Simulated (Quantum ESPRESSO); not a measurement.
# Bands by layer and vacuum level of the (210) face of fcc Al (12-atom slab), part 2 of 11

How far below the vacuum do the levels of the (210) face of fcc Al (12-atom slab) lie, and where along the normal do they sit?

Quantum ESPRESSO 7.5; DFT, PBEsol, plane waves, ultrasoft GBRV pseudopotentials, scalar-relativistic.

So far. Step 2 (The crystal that the slab is cut from: self-consistent …): The run ends at a pressure of -2.10 GPa.

## (3) The crystal that the slab is cut from: levels for the DOS

The levels for the density of states are solved on the fixed potential, without another SCF cycle.

The input, nscf.in:

```
&control
  calculation = 'nscf'
  prefix = 'pes'
  outdir = './tmp'
  pseudo_dir = './pp'
  verbosity = 'high'
/
&system
  ibrav = 0
  nat = 1
  ntyp = 1
  ecutwfc = 40.0
  ecutrho = 200.0
  occupations = 'smearing'
  nbnd = 14
  smearing = 'fd'
  degauss = 0.00367
/
&electrons
  conv_thr = 1e-09
  mixing_beta = 0.5
  electron_maxstep = 120
  diago_full_acc = .true.
/
ATOMIC_SPECIES
Al 26.9815 al_pbesol_v1.uspp.F.UPF
CELL_PARAMETERS angstrom
 0.000000000 2.024805000 2.024805000
 2.024805000 0.000000000 2.024805000
 2.024805000 2.024805000 0.000000000
ATOMIC_POSITIONS crystal
Al 0.000000000 0.000000000 0.000000000
K_POINTS automatic
20 20 20 0 0 0
```

On the command line:

```
$ OMP_NUM_THREADS=1 mpirun -n 8 pw.x -nk 8 -in nscf.in > nscf.out
```

The program printed:

```text
[banner, memory and clock lines left out]
Program PWSCF v.7.5 starts

          URL

     Atomic positions and unit cell read from directory:
     ./tmp/pes.save/

     Message from routine setup:
     using ibrav=0 with symmetry is DISCOURAGED, use correct ibrav instead

     G-vector sticks info

     bravais-lattice index     =            0
     lattice parameter (alat)  =       5.4112  a.u.
     unit-cell volume          =     112.0408 (a.u.)^3
     number of atoms/cell      =            1
     number of atomic types    =            1
     number of electrons       =         3.00
     number of Kohn-Sham states=           14
     kinetic-energy cutoff     =      40.0000  Ry
     charge density cutoff     =     200.0000  Ry
     Exchange-correlation= SLA  PW   PSX  PSC
                           (   1   4  10   8   0   0   0)

     celldm(1)=   5.411243  celldm(2)=   0.000000  celldm(3)=   0.000000
     celldm(4)=   0.000000  celldm(5)=   0.000000  celldm(6)=   0.000000

     crystal axes: (cart. coord. in units of alat)
               a(1) = (   0.000000   0.707107   0.707107 )
               a(2) = (   0.707107   0.000000   0.707107 )
               a(3) = (   0.707107   0.707107   0.000000 )

     reciprocal axes: (cart. coord. in units 2 pi/alat)
               b(1) = ( -0.707107  0.707107  0.707107 )
               b(2) = (  0.707107 -0.707107  0.707107 )
               b(3) = (  0.707107  0.707107 -0.707107 )

     PseudoPot. # 1 for Al read from file:
     ./pp/al_pbesol_v1.uspp.F.UPF
     Pseudo is Ultrasoft + core correction, Zval =  3.0
     Generated by new atomic code, or converted to UPF format
     Using radial grid of  893 points,  3 beta functions with:
                l(1) =   0
                l(2) =   1
                l(3) =   2
     Q(r) pseudized with  8 coefficients,  rinner =    0.900   0.900   0.900
                                                       0.900   0.900

     atomic species   valence    mass     pseudopotential
     Al                3.00    26.98150     Al( 1.00)

     48 Sym. Ops., with inversion, found

                                    s                        frac. trans.

      isym =  1     identity

 cryst.   s( 1) = (     1          0          0      )
                  (     0          1          0      )
                  (     0          0          1      )

 cart.    s( 1) = (  1.0000000 -0.0000000  0.0000000 )
                  ( -0.0000000  1.0000000  0.0000000 )
                  ( -0.0000000  0.0000000  1.0000000 )

      isym =  2     180 deg rotation - cart. axis [0,0,1]

 cryst.   s( 2) = (     0          1         -1      )
                  (     1          0         -1      )
                  (     0          0         -1      )

 cart.    s( 2) = ( -1.0000000  0.0000000  0.0000000 )
                  (  0.0000000 -1.0000000  0.0000000 )
                  (  0.0000000 -0.0000000  1.0000000 )

      isym =  3     180 deg rotation - cart. axis [0,1,0]

 cryst.   s( 3) = (     0         -1          1      )
                  (     0         -1          0      )
                  (     1         -1          0      )

 cart.    s( 3) = ( -1.0000000 -0.0000000 -0.0000000 )
                  (  0.0000000  1.0000000 -0.0000000 )
                  (  0.0000000  0.0000000 -1.0000000 )

      isym =  4     180 deg rotation - cart. axis [1,0,0]

 cryst.   s( 4) = (    -1          0          0      )
                  (    -1          0          1      )
                  (    -1          1          0      )

 cart.    s( 4) = (  1.0000000  0.0000000 -0.0000000 )
                  ( -0.0000000 -1.0000000 -0.0000000 )
                  ( -0.0000000 -0.0000000 -1.0000000 )

      isym =  5     180 deg rotation - cart. axis [1,1,0]

 cryst.   s( 5) = (    -1          0          1      )
[...]
cart.    s( 5) = ( -0.0000000  1.0000000 -0.0000000 )
[...]
isym =  6     180 deg rotation - cart. axis [1,-1,0]

 cryst.   s( 6) = (     0         -1          0      )
[...]
cart.    s( 6) = (  0.0000000 -1.0000000 -0.0000000 )
[...]
isym =  7      90 deg rotation - cart. axis [0,0,-1]

 cryst.   s( 7) = (     0          1          0      )
[...]
cart.    s( 7) = (  0.0000000  1.0000000  0.0000000 )
[...]
isym =  8      90 deg rotation - cart. axis [0,0,1]

 cryst.   s( 8) = (     1          0         -1      )
[...]
cart.    s( 8) = ( -0.0000000 -1.0000000  0.0000000 )
[...]
isym =  9     180 deg rotation - cart. axis [1,0,1]

 cryst.   s( 9) = (    -1          1          0      )
[...]
cart.    s( 9) = (  0.0000000  0.0000000  1.0000000 )
[...]
isym = 10     180 deg rotation - cart. axis [-1,0,1]

 cryst.   s(10) = (     0          0         -1      )
[...]
cart.    s(10) = ( -0.0000000  0.0000000 -1.0000000 )
[...]
isym = 11      90 deg rotation - cart. axis [0,1,0]

 cryst.   s(11) = (     0          0          1      )
[...]
cart.    s(11) = ( -0.0000000 -0.0000000  1.0000000 )
[...]
isym = 12      90 deg rotation - cart. axis [0,-1,0]

 cryst.   s(12) = (     1         -1          0      )
[...]
cart.    s(12) = (  0.0000000 -0.0000000 -1.0000000 )
[...]
isym = 13     180 deg rotation - cart. axis [0,1,1]

 cryst.   s(13) = (     1          0          0      )
[...]
cart.    s(13) = ( -1.0000000  0.0000000 -0.0000000 )
[...]
isym = 14     180 deg rotation - cart. axis [0,1,-1]

 cryst.   s(14) = (    -1          0          0      )
[...]
cart.    s(14) = ( -1.0000000 -0.0000000  0.0000000 )
[...]
isym = 15      90 deg rotation - cart. axis [-1,0,0]

 cryst.   s(15) = (     0         -1          1      )
[...]
cart.    s(15) = (  1.0000000 -0.0000000 -0.0000000 )
[...]
isym = 16      90 deg rotation - cart. axis [1,0,0]

 cryst.   s(16) = (     0          1         -1      )
[...]
cart.    s(16) = (  1.0000000  0.0000000  0.0000000 )
[...]
isym = 17     120 deg rotation - cart. axis [-1,-1,-1]

 cryst.   s(17) = (     0          0          1      )
[...]
cart.    s(17) = (  0.0000000  1.0000000 -0.0000000 )
[...]
isym = 18     120 deg rotation - cart. axis [-1,1,1]

 cryst.   s(18) = (     1         -1          0      )
[...]
-2.7290  15.0435  19.1429  19.1429  22.2219  23.4575  23.4575  24.9919
    24.9919  28.0836  28.4982  34.3549  35.6933  35.6933

     occupation numbers
     1.0000   0.0000   0.0000   0.0000   0.0000   0.0000   0.0000   0.0000
     0.0000   0.0000   0.0000   0.0000   0.0000   0.0000

          k = 0.1414 0.1414-0.1414 (   489 PWs)   bands (ev):

    -2.2574  13.0864  18.8064  18.8064  22.0694  23.2016  23.2016  25.3280
    25.3280  27.2041  30.3342  36.0928  37.6148  37.6148

     occupation numbers
     1.0000   0.0000   0.0000   0.0000   0.0000   0.0000   0.0000   0.0000
     0.0000   0.0000   0.0000   0.0000   0.0000   0.0000

          k = 0.1768 0.1768-0.1768 (   483 PWs)   bands (ev):

    -1.6529  11.2049  18.5751  18.5751  21.9518  22.3593  22.3593  26.3024
    26.4364  26.4364  32.0666  38.2156  39.6615  39.6615

     occupation numbers
     1.0000   0.0000   0.0000   0.0000   0.0000   0.0000   0.0000   0.0000
     0.0000   0.0000   0.0000   0.0000   0.0000   0.0000

          k = 0.2121 0.2121-0.2121 (   483 PWs)   bands (ev):

    -0.9172   9.4137  18.4532  18.4532  21.5157  21.5157  21.9084  25.4345
    27.7400  27.7400  33.7105  40.6007  41.6033  41.6033

     occupation numbers
     1.0000   0.0000   0.0000   0.0000   0.0000   0.0000   0.0000   0.0000
     0.0000   0.0000   0.0000   0.0000   0.0000   0.0000

          k = 0.2475 0.2475-0.2475 (   486 PWs)   bands (ev):

    -0.0521   7.7223  18.4423  18.4423  20.7547  20.7547  21.9613  24.6327
    29.1382  29.1382  35.2806  41.9435  41.9435  43.1210

     occupation numbers
     1.0000   0.8977   0.0000   0.0000   0.0000   0.0000   0.0000   0.0000
     0.0000   0.0000   0.0000   0.0000   0.0000   0.0000

          k = 0.2828 0.2828-0.2828 (   477 PWs)   bands (ev):

[...]
occupation numbers
[...]
k = 0.3182 0.3182-0.3182 (   470 PWs)   bands (ev):

[...]
occupation numbers
[...]
k =-0.3536-0.3536 0.3536 (   476 PWs)   bands (ev):

[...]
occupation numbers
[...]
k = 0.0707 0.0000-0.0000 (   503 PWs)   bands (ev):

[...]
occupation numbers
[...]
k = 0.1061 0.0354-0.0354 (   502 PWs)   bands (ev):

[...]
occupation numbers
[...]
k = 0.1414 0.0707-0.0707 (   495 PWs)   bands (ev):

[...]
occupation numbers
[...]
k = 0.1768 0.1061-0.1061 (   489 PWs)   bands (ev):

[...]
occupation numbers
[...]
k = 0.2121 0.1414-0.1414 (   485 PWs)   bands (ev):

[...]
occupation numbers
[...]
k = 0.2475 0.1768-0.1768 (   482 PWs)   bands (ev):

[...]
k = 0.2828 0.2121-0.2121 (   486 PWs)   bands (ev):

[...]
k =-0.3182-0.3889 0.3889 (   472 PWs)   bands (ev):

[...]
k =-0.2828-0.3536 0.3536 (   475 PWs)   bands (ev):

[...]
k =-0.2475-0.3182 0.3182 (   476 PWs)   bands (ev):

[...]
k =-0.2121-0.2828 0.2828 (   484 PWs)   bands (ev):

[...]
k =-0.1768-0.2475 0.2475 (   487 PWs)   bands (ev):

[...]
k =-0.1414-0.2121 0.2121 (   481 PWs)   bands (ev):

[...]
k =-0.1061-0.1768 0.1768 (   487 PWs)   bands (ev):

[...]
k =-0.0707-0.1414 0.1414 (   491 PWs)   bands (ev):

[...]
k =-0.0354-0.1061 0.1061 (   499 PWs)   bands (ev):

[...]
k =-0.0000-0.0707 0.0707 (   497 PWs)   bands (ev):

[...]
k =-0.2828-0.4243 0.4243 (   477 PWs)   bands (ev):

[...]
k =-0.2475-0.3889 0.3889 (   477 PWs)   bands (ev):

[...]
k =-0.2121-0.3536 0.3536 (   475 PWs)   bands (ev):

[...]
k =-0.1768-0.3182 0.3182 (   479 PWs)   bands (ev):

[...]
k =-0.1414-0.2828 0.2828 (   484 PWs)   bands (ev):

[...]
k = 0.0000-0.1414 0.1414 (   493 PWs)   bands (ev):

[...]
k = 0.2121-0.0000 0.0000 (   488 PWs)   bands (ev):

[...]
k = 0.0000-0.2828 0.2828 (   485 PWs)   bands (ev):

[...]
k = 0.3536 0.0000 0.0000 (   480 PWs)   bands (ev):

[...]
k = 0.0000-0.3536 0.3536 (   481 PWs)   bands (ev):

[...]
k = 0.4243-0.0000 0.0000 (   480 PWs)   bands (ev):

[...]
k = 0.6364-0.0000 0.0000 (   468 PWs)   bands (ev):

[...]
k = 0.0000-0.6364 0.6364 (   470 PWs)   bands (ev):

[...]
k =-0.7071 0.0000 0.0000 (   468 PWs)   bands (ev):

[...]
k = 0.1414 0.0707 0.0000 (   501 PWs)   bands (ev):

[...]
k = 0.3536 0.2121-0.1414 (   480 PWs)   bands (ev):

[...]
k = 0.3889 0.2475-0.1768 (   481 PWs)   bands (ev):

[...]
k = 0.0000-0.1414 0.2121 (   490 PWs)   bands (ev):

[...]
k = 0.2828 0.0707 0.0000 (   484 PWs)   bands (ev):

[...]
k = 0.3182 0.1061-0.0354 (   480 PWs)   bands (ev):

[...]
k = 0.3536 0.1414-0.0707 (   482 PWs)   bands (ev):

[...]
k = 0.3889 0.1768-0.1061 (   480 PWs)   bands (ev):

[...]
k = 0.4243 0.2121-0.1414 (   479 PWs)   bands (ev):

[...]
k =-0.2475-0.4596 0.5303 (   476 PWs)   bands (ev):

[...]
k =-0.2121-0.4243 0.4950 (   473 PWs)   bands (ev):

[...]
k =-0.1768-0.3889 0.4596 (   478 PWs)   bands (ev):

[...]
k =-0.1414-0.3536 0.4243 (   475 PWs)   bands (ev):

[...]
occupation numbers
[...]
k =-0.1061-0.3182 0.3889 (   480 PWs)   bands (ev):

[...]
occupation numbers
[...]
k =-0.0707-0.2828 0.3536 (   479 PWs)   bands (ev):

[...]
occupation numbers
[...]
k =-0.0354-0.2475 0.3182 (   482 PWs)   bands (ev):

[...]
occupation numbers
[...]
k =-0.0000-0.2121 0.2828 (   481 PWs)   bands (ev):

    -1.0954  11.9393  13.3025  18.9676  21.6130  22.3828  23.1612  25.2881
    27.1551  31.8568  32.9837  37.1594  38.8217  42.8234

     occupation numbers
     1.0000   0.0000   0.0000   0.0000   0.0000   0.0000   0.0000   0.0000
     0.0000   0.0000   0.0000   0.0000   0.0000   0.0000

          k = 0.3536 0.0707 0.0000 (   480 PWs)   bands (ev):

    -1.0067  13.6818  14.6395  16.0710  16.9780  19.2490  27.7374  28.9776
    29.8433  32.8433  33.7127  36.0117  37.2312  39.0296

     occupation numbers
     1.0000   0.0000   0.0000   0.0000   0.0000   0.0000   0.0000   0.0000
     0.0000   0.0000   0.0000   0.0000   0.0000   0.0000

          k = 0.3889 0.1061-0.0354 (   481 PWs)   bands (ev):

    -0.4074  12.1771  14.1220  15.0227  17.3113  19.8524  27.1304  29.2896
    30.8799  32.4707  35.1638  37.7985  39.4146  40.1932

     occupation numbers
     1.0000   0.0000   0.0000   0.0000   0.0000   0.0000   0.0000   0.0000
     0.0000   0.0000   0.0000   0.0000   0.0000   0.0000

          k = 0.4243 0.1414-0.0707 (   479 PWs)   bands (ev):

     0.3219  10.4918  13.8468  14.1662  17.4115  20.9760  26.4179  29.3200
    31.7436  32.1075  36.9420  39.5403  41.3688  41.7147

     occupation numbers
     1.0000   0.0000   0.0000   0.0000   0.0000   0.0000   0.0000   0.0000
     0.0000   0.0000   0.0000   0.0000   0.0000   0.0000
```

The job ended after 3.1 s (8 MPI ranks of Arm Neoverse V1, shared host; 24 s of CPU time).

Numbers from this step:

- Fermi energy: 7.831 eV

(Continued in part 3 of 11.)

[Logs are printed without paths, hosts, clocks, repeated set-up lines and the standing remarks that a program may print on its own settings, such as how far it seeks lower states.]

[Hosts, paths, dates, database ids (printed as entryN), source tags and the programs' standing remarks are cut or masked in the printed files.]

[Maps of the electrostatic potential energy from the unnamed code leave out the sawtooth potential of an applied field or a dipole correction, so their vacuum need not be flat; work functions include it.]
